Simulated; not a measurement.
# λ, α²F and ρ(T) of GeRh (Pnma), part 2 of 3

How good a conductor is GeRh (Pnma) when only phonons scatter, and how much computing does the answer need?

DFT LDA, scalar-relativistic, plane waves, PAW; PAW set soft_1.

So far. Step 2 (Relaxing cell and atoms): The largest force is now 0.0011 eV/Å and the largest stress component 0.022 GPa. Step 3 (Tight relaxation): The largest force is now 6.8e-4 eV/Å and the largest stress component 0.0092 GPa, small enough for phonons. The relaxed cell has a, b, c = 5.584, 3.317, 6.301 Å (conventional setting).

## 4. Resistivity: q 2×2×1, k 4×6×3, scattering 8×8×8

A first run on coarse meshes.

Input file input.yaml:

```yaml
crystal:
  lattice:
    - [5.583555211, 0.0, 0.0]
    - [0.0, 3.3170232421, 0.0]
    - [0.0, 0.0, 6.3010466625]
  atoms:
    - { symbol: Ge, position: [0.8073698387, 0.75, 0.568514045] }
    - { symbol: Ge, position: [0.1926301613, 0.25, 0.431485955] }
    - { symbol: Ge, position: [0.6926301613, 0.25, 0.068514045] }
    - { symbol: Ge, position: [0.3073698387, 0.75, 0.931485955] }
    - { symbol: Rh, position: [0.9936853515, 0.75, 0.2024967027] }
    - { symbol: Rh, position: [0.0063146485, 0.25, 0.7975032973] }
    - { symbol: Rh, position: [0.5063146485, 0.25, 0.7024967027] }
    - { symbol: Rh, position: [0.4936853515, 0.75, 0.2975032973] }
kpoints:
  mp_grid: { grid: [4, 6, 3] }
hamiltonian:
  xc: lda
  pseudopotentials: { kind: paw, paw: { folder: soft_1 }, xc_functional: pbe }
scf:
  occupations: { method: methfessel_paxton, width: 0.2 }
output:
  eigenvalues: true
phonons:
  method: dfpt
  qmesh: [2, 2, 1]
  temperatures: { t_max: 1000, t_step: 50 }
  qpath:
    path:
      - [[0.0, 0.0, 0.0], [0.5, 0.0, 0.0], [0.5, 0.5, 0.0], [0.0, 0.5, 0.0], [0.0, 0.0, 0.0], [0.0, 0.0, 0.5], [0.5, 0.0, 0.5], [0.5, 0.5, 0.5], [0.0, 0.5, 0.5], [0.0, 0.0, 0.5]]
      - [[0.5, 0.0, 0.0], [0.5, 0.0, 0.5]]
      - [[0.0, 0.5, 0.0], [0.0, 0.5, 0.5]]
      - [[0.5, 0.5, 0.0], [0.5, 0.5, 0.5]]
    npoints: 10
  electrical_resistivity:
    mesh: [8, 8, 8]
    temperatures: [20.0, 50.0, 80.0, 100.0, 150.0, 200.0, 273.0, 300.0, 400.0, 500.0, 600.0, 800.0]
  superconductivity: { mesh: [8, 8, 8], eliashberg_equations: false }
  electron_occupations: "off"
```

Command:

```
> dft run input.yaml --threads 8 --pin off --max-ram 20480MiB --backend cpu --events-out ev --progress --plain --runs-dir out
```

Numbers of over 12 decimals in the logs are rounded to 6 here.

What it wrote:

```text
[...]
Crystal: 8 atoms, lattice volume = 116.700 Å³
Basis set: ecut = 420 eV, 2277 PW (Γ), exchange–correlation on 80×48×96 points (8 copies of the dense FFT grid, shifted against one another)
Bands: 75, of which v1, the nominal top of the filled ones, is band 62 counted from 1 (61 counted from 0)
Symmetry: 8 space group operations
k-points: 24 of 72
[...]
SCF iter   1: F=—  HF=-41986.342022 eV  |F-HF|=—  |Δ(HF+E_count)|=         —  Δρ=1.20e-1  dr2=2.02e1  ethr=3.10e-3  ⟨swp⟩=5.1  Hψ=5794  notcnv=0
[...]
SCF iter  12: F=-41982.347717 eV  HF=-41982.347717 eV  |F-HF|=1.46e-11  |Δ(HF+E_count)|=    0.00e0  S|Δr|=    0.00e0  Δρ=5.95e-8  dr2=4.44e-12  ethr=1.00e-12  ⟨swp⟩=10.9  Hψ=8762  notcnv=0
SCF 1 converged in 12 iterations: F = -41982.347717 eV  dr2 = 4.44e-12
[...]
phonons: the bands overlap, so this run is a metal and interpolates without the dipole-dipole term. If the crystal is really an insulator or semiconductor, its LO-TO splitting is missing
NSCF: frozen V_eff on 24 k-points
[...]
DFPT response loops at q = (0, 0, 0) (fractional): preconditioner auto → Kerker (q_TF=auto, 2.756 Å⁻¹) (partly filled bands, converged f_vac=0.000); β = 1.00, the filter's whole step (`scf.mixing.beta` (0.50) is not read by the response loops under this deck's `scf.mixing.preconditioner`; to damp them name `kerker` or `kerker_dos`, under which they read `scf.mixing.beta`, and type it under 1.00, their step now; both keys bind the ground state too); Broyden in place of MSR1
[...]
SCF iter   1: F=—  HF=-41986.342022 eV  |F-HF|=—  |Δ(HF+E_count)|=         —  Δρ=1.20e-1  dr2=2.02e1  ethr=3.10e-3  ⟨swp⟩=5.1  Hψ=5794  notcnv=0
[...]
SCF iter  12: F=-41982.347717 eV  HF=-41982.347717 eV  |F-HF|=7.28e-12  |Δ(HF+E_count)|=    0.00e0  S|Δr|=    0.00e0  Δρ=5.96e-8  dr2=4.45e-12  ethr=1.00e-12  ⟨swp⟩=3.0  Hψ=3988  notcnv=0
SCF 2 converged in 12 iterations: F = -41982.347717 eV  dr2 = 4.45e-12
[...]
SCF converged after 12 iterations
Stability not checked: this state was not tested for a lower state beside it, because cold or Methfessel-Paxton smearing, or corrected tetrahedra, fill the levels in a way that the test cannot read (fill_not_monotonic; see scf.lower_state_search)
Free energy (F): -41982.347717 eV
[...]
Internal energy: -41982.340913 eV  (E = F + TS)
E sigma→0 (E₀):  -41982.346016 eV
Entropy (-TS):   -0.006804 eV (-0.850 meV/atom)
Fermi energy:    17.185929 eV
Step filling:    the computed levels leave a gap of 0.0061 eV = 0.0 smearing widths at the electron count; against every level under it full and every level over it empty, smearing changes F+E_penalty+E_count by +0.081 meV and its σ→0 estimate by +1.781 meV
[...]
--- Band table (eV; the first three rows and the last of 24) ---
  k-point 0: bands = [... 58 lower, 15.9857, 16.1718, 16.2695, 16.9757, 17.8684, 18.3347, 19.7594, 19.9990, ... 9 higher]
  k-point 1: bands = [... 58 lower, 16.1121, 16.2158, 16.3030, 16.4709, 18.1730, 19.3176, 19.5213, 20.4278, ... 9 higher]
  k-point 2: bands = [... 58 lower, 16.0747, 16.1423, 17.1659, 17.2361, 17.2664, 17.9519, 20.0096, 20.2282, ... 9 higher]
  k-point 23: bands = [... 58 lower, 16.2252, 16.2252, 16.9449, 16.9449, 16.9449, 16.9449, 20.3607, 20.3607, ... 9 higher]
--- Phonons (Γ-DFPT): 6 representative perturbations + reference (Σ response iterations 31) ---
  ASR residual: 7.186e-6 → 0.000e0 eV/Å²; symmetrization residual: 2.555e-7 eV/Å²
  ASR residual per site (eV/Å²): 4.92e-6 4.92e-6 4.92e-6 4.92e-6 7.19e-6 7.19e-6 7.19e-6 7.19e-6
  Γ frequencies (cm⁻¹): 0.00 0.00 0.00 89.09 126.06 127.86 137.85 141.95 152.02 152.75 161.94 184.14 191.56 194.62 194.86 205.02 210.39 221.38 238.37 239.02 244.31 254.62 265.82 266.72
--- Phonons (arbitrary-q DFPT): 4 irreducible q on the 2×2×1 mesh ---
  q = [0.0000, 0.0000, 0.0000] (star 1, of the zone-centre solve; hermiticity 3.45e-8, symmetrization 1.27e-13): -0.00 -0.00 0.00 89.09 126.06 127.86 137.85 141.95 152.02 152.75 161.94 184.14 191.56 194.62 194.86 205.02 210.39 221.38 238.37 239.02 244.31 254.62 265.82 266.72
  q = [0.0000, -0.5000, 0.0000] (star 1, 6 solved perturbations on 28 of 72 k-point pairs; hermiticity 1.02e-7, symmetrization 1.51e-11): 71.31 71.31 89.35 89.35 124.48 124.48 126.32 126.32 149.95 149.95 161.00 161.00 190.17 190.17 207.89 207.89 240.01 240.01 249.22 249.22 252.07 252.07 273.43 273.43
[...]
sum rule: each row above includes the acoustic sum rule's correction from the zone centre's row sums; it moved no ω² by more than (0.16 cm⁻¹)²
  mesh force constants: q→R imaginary residual 0.00e0; ASR residual 7.186e-6 → 0.000e0 eV/Å²; symmetrization residual 1.066e-14 eV/Å²
  interpolated dispersion: 124 rows × 24 modes
  density of states and harmonic sums: on the 12×20×10 q-mesh, interpolated from the force constants of a 2×2×1 supercell (no non-analytic term)
  largest difference from the sums on the solved wave vectors: F 1.55e-1 eV, S 2.19e-4 and C_V 6.45e-5 eV/K
  zero-point energy: 0.262150 eV/cell   skipped modes (ω ≤ 0): 3   left out of the sums: 5.21e-5 of the cell's modes: C_V's classical limit lies that fraction below 3 k_B per atom; for a crystal, a wire or a layer, F and S can be off by more, and a phonons.interpolated_qmesh denser along its periods is the remedy for the sampling
--- Electrical resistivity: potentials and phonons of a 2×2×1 supercell ---
  scattering by harmonic phonons alone, with no dipole-dipole term; scattering by other electrons, impurities, surfaces and spin disorder is left out, and so is spin–orbit coupling
  the resistivity is that of a variational response, whose dependence on the energy is improved iteratively
  at the Fermi level of each mesh (of a tensor a third of its trace):
           mesh   spin    states/(eV spin)  plasma energy (eV)         λ      λ_tr    ħω_log (meV)
          8×8×8                     1.7537              3.9630    0.5748    0.6293          11.200
          4×4×4                     1.7075              3.4393    0.6818    0.7377          10.238
  resistivity on the deck's mesh, µΩ·cm:
     T (K)       trace/3  mesh converged            xx            yy            zz    lowest order   relaxation time
     20.00     4.8006e-1              no     8.6961e-1     1.0721e-1     4.6336e-1       9.0800e-1         4.6714e-1
     50.00      4.9651e0              no      8.6546e0      1.5120e0      4.7286e0        6.7221e0          4.8033e0
     80.00      1.1466e1              no      1.9864e1      3.7493e0      1.0786e1        1.4173e1          1.1133e1
    100.00      1.6153e1              no      2.7969e1      5.3639e0      1.5126e1        1.9376e1          1.5709e1
    150.00      2.7903e1              no      4.8309e1      9.4033e0      2.5998e1        3.2372e1          2.7192e1
    200.00      3.9372e1              no      6.8142e1      1.3347e1      3.6627e1        4.5152e1          3.8400e1
    273.00      5.5806e1              no      9.6533e1      1.8996e1      5.1889e1        6.3590e1          5.4453e1
    300.00      6.1852e1              no      1.0698e2      2.1068e1      5.7510e1        7.0392e1          6.0357e1
    400.00      8.4293e1              no      1.4577e2      2.8718e1      7.8393e1        9.5685e1          8.2272e1
    500.00      1.0699e2              no      1.8504e2      3.6366e1      9.9556e1        1.2135e2          1.0444e2
    600.00      1.3003e2              no      2.2497e2      4.4029e1      1.2110e2        1.4753e2          1.2696e2
    800.00      1.7722e2              no      3.0685e2      5.9428e1      1.6539e2        2.0172e2          1.7311e2
  mean free path at 20 K (of a tensor a third of its trace): 1091 nm by what each carries, 528 by the Fermi surface alone
  Hall coefficient in a weak field at 20 K (a third of the trace): 6.257e-10 m³/C (how far it moves between the two finest meshes is not known); by each state's relaxation time: 6.130e-10 m³/C; by a constant relaxation time: 1.388e-10 m³/C
[...]
the resistivity times a path that all electrons share, by the Fermi surface of the deck's mesh alone (a third of the trace): 1.977e-15 Ω·m²
  not converged in the mesh (λ; λ_tr; the resistivity at 20 K by 146.75 %; the resistivity at 50 K by 127.81 %; the resistivity at 80 K by 112.45 %; the resistivity at 100 K by 106.39 %; the resistivity at 150 K by 98.21 %; the resistivity at 200 K by 93.84 %; the resistivity at 273 K by 89.41 %; the resistivity at 300 K by 88.00 %; the resistivity at 400 K by 83.14 %; the resistivity at 500 K by 78.63 %; the resisti [...]
  vibrations of 4 cells: unjudged by the run; compare a larger repeat
  the changes of the potential over all sites missed a rigid shift's by 0.00 % (the site terms' by 0.03 %)
  between the force constants' wavevectors the phonons are obtained by Fourier interpolation alone: phonons.electron_occupations is off
--- Superconductivity: potentials and phonons of a 2×2×1 supercell ---
  pairing by harmonic phonons, in the closed forms alone; spin fluctuations are left out, and so is spin–orbit coupling
           mesh         λ    ħω_log (meV)  μ* declared at (meV)
          8×8×8    0.5748          11.200               15.663
          4×4×4    0.6818          10.238               14.510
  λ by the species' shares of the modes' patterns: Ge 0.2205, Rh 0.3543
  transition temperature on the deck's mesh (K), isotropic and anisotropic, restricted to the Fermi surface (FSR) and over the full bandwidth (FBW), and the last with the density of states resolved in a narrower window:
        μ*   McMillan   Allen–Dynes      iso. FSR      iso. FBW    aniso. FSR    aniso. FBW  narrow window
      0.08      3.231         3.339             -             -             -             -              -
      0.10      2.600         2.679             -             -             -             -              -
      0.12      2.034         2.090             -             -             -             -              -
      0.13      1.777         1.824             -             -             -             -              -
      0.14      1.537         1.576             -             -             -             -              -
      0.16      1.113         1.139             -             -             -             -              -
      0.20      0.491         0.501             -             -             -             -              -
  not judged without the Eliashberg equations: between neighbouring meshes, the two finest first, λ moves by 18.60 %
  vibrations of 4 cells: unjudged by the run; compare a larger repeat
[...]
```

Run time: 4.3 min. Hardware: 8 threads of Arm Neoverse V2, shared host; peak memory 2.1 GiB; 31 min of CPU time.

Reading the cycles: dr2 is the Hartree energy of the density residual (eV), the measure of convergence; HF is the Harris–Foulkes estimate of the energy, which meets the free energy F at convergence.

Numbers from this step:

```
zero point energy                                                              : 0.2621 eV/cell
share of imaginary modes in the plain interpolation between solved wavevectors : 0
highest frequency, solved or plainly interpolated                              : 273.5 cm⁻¹
Debye temperature (second moment)                                              : 347 K
resistivity at 300 K                                                           : 61.85 μΩ cm, mean of the axes
coupling constant λ                                                            : 0.5748
density of states at the Fermi level                                           : 1.754 states/eV a spin and cell
log mean phonon energy ħω_log                                                  : 11.2 meV
transport coupling constant λ_tr                                               : 0.6254, 0.6011, 0.6615 (xx, yy, zz)
Drude plasma energy                                                            : 2.451, 5.339, 3.551 eV (xx, yy, zz)
resistivity times mean free path                                               : 32.94, 8.888, 17.48 × 10⁻¹⁶ Ω m² (xx, yy, zz)
second-moment phonon energy ħω₂                                                : 15.66 meV
```

The Eliashberg function α²F has structure finer than the step of the table below, so its rows give means over 1 meV, whole bins alone (the curve runs from 0.132 to 33.8 meV). Peaks (meV: height): α²F 6.0: 0.264, 11.0: 0.207, 17.3: 0.198, 18.7: 0.243, 25.3: 0.268, 29.8: 0.182, 31.4: 0.270; α²F tr 6.0: 0.323, 11.0: 0.219, 17.3: 0.203, 18.7: 0.257, 25.3: 0.276, 29.8: 0.175, 31.4: 0.275.

The Eliashberg function α²F by phonon energy; means over each step:

```tsv
phonon energy (meV)	α²F	α²F tr
1	2.1e-6	0
2	1.4e-4	7.7e-5
3	7.3e-4	4.7e-4
4	0.00722	0.00739
5	0.110	0.138
6	0.240	0.293
7	0.178	0.203
8	0.155	0.164
9	0.158	0.165
10	0.190	0.199
11	0.190	0.204
12	0.130	0.148
13	0.0657	0.0731
14	0.0627	0.0708
15	0.113	0.127
16	0.128	0.134
17	0.150	0.158
18	0.151	0.161
19	0.144	0.152
20	0.0898	0.0923
21	0.102	0.106
22	0.105	0.108
23	0.128	0.124
24	0.103	0.0956
25	0.187	0.189
26	0.0910	0.0927
27	0.0705	0.0703
28	0.0851	0.0849
29	0.129	0.130
30	0.157	0.152
31	0.184	0.186
32	0.147	0.145
33	0.106	0.101
```

By its own test the run is not converged in the mesh. λ = 0.575 and 61.9 μΩ cm at 300 K. The run's own test puts 88 % between its two finest meshes on the component of the resistivity at 300 K that moves most, so it is not converged. By the run's own test λ moves by 19 % between its two finest scattering meshes.

## 5. Electron–phonon run: q 2×2×1, k 4×6×4, scattering 8×12×8

The next rung changes the k mesh of the density and its response; the scattering mesh, which samples the Fermi surface.

Edit input.yaml of step 4 so:

```diff
@@ -15,3 +15,3 @@
 kpoints:
-  mp_grid: { grid: [4, 6, 3] }
+  mp_grid: { grid: [4, 6, 4] }
 hamiltonian:
@@ -35,5 +35,4 @@
   electrical_resistivity:
-    mesh: [8, 8, 8]
+    mesh: [8, 12, 8]
     temperatures: [20.0, 50.0, 80.0, 100.0, 150.0, 200.0, 273.0, 300.0, 400.0, 500.0, 600.0, 800.0]
-  superconductivity: { mesh: [8, 8, 8], eliashberg_equations: false }
-  electron_occupations: "off"
+  superconductivity: { mesh: [8, 12, 8] }
```

What it wrote:

```text
[...]
Crystal: 8 atoms, lattice volume = 116.700 Å³
Basis set: ecut = 420 eV, 2277 PW (Γ), exchange–correlation on 80×48×96 points (8 copies of the dense FFT grid, shifted against one another)
Bands: 75, of which v1, the nominal top of the filled ones, is band 62 counted from 1 (61 counted from 0)
Symmetry: 8 space group operations
k-points: 36 of 96
[...]
gaps at the Fermi level over the full bandwidth under μ* = 0.1, 0.835 K: 0.170 to 0.987 meV
[...]
not converged in the mesh (λ, the transition temperature): between neighbouring meshes, the two finest first, λ moves by 10.87 % and the anisotropic transition temperature over the full bandwidth at μ* = 0.13 by 23.27 %; converged means that the two finest part by at most 2.00 % and 5.00 %
  vibrations of 4 cells: unjudged by the run; compare a larger repeat
[...]
[key lines of the parts left out:]
SCF converged after 12 iterations
Free energy (F): -41982.349060 eV
Fermi energy:    17.194223 eV
```

It took 5.8 min on 8 threads; peak memory 2.6 GiB.

Numbers from this step:

```
zero point energy                                 : 0.2633 eV/cell
highest frequency, solved or plainly interpolated : 273.6 cm⁻¹
Debye temperature (second moment)                 : 348 K
resistivity at 300 K                              : 59.36 μΩ cm, mean of the axes
coupling constant λ                               : 0.6
density of states at the Fermi level              : 1.884 states/eV a spin and cell
log mean phonon energy ħω_log                     : 11.66 meV
transport coupling constant λ_tr                  : 0.6356, 0.6043, 0.6835 (xx, yy, zz)
Drude plasma energy                               : 2.568, 5.973, 3.558 eV (xx, yy, zz)
resistivity times mean free path                  : 29.85, 7.205, 17.94 × 10⁻¹⁶ Ω m² (xx, yy, zz)
second-moment phonon energy ħω₂                   : 16.02 meV
```

By its own test the run is not converged in the mesh. λ = 0.6 and 59.4 μΩ cm at 300 K, against 0.575 and 61.9 in the run with q 2×2×1, k 4×6×3, scattering 8×8×8 (+4.4 % and -4.0 %). The run's own test puts 34 % between its two finest meshes on the component of the resistivity at 300 K that moves most, more than that change. By the run's own test λ moves by 11 % between its two finest scattering meshes.

(Part 2 of 3 ends here.)

[Logs are printed without paths, hosts, clocks, repeated set-up lines and the standing remarks that a program may print on its own settings, such as how far it seeks lower states.]

[Hosts, paths, dates, database ids (printed as entryN), source tags and the programs' standing remarks are cut or masked in the printed files.]
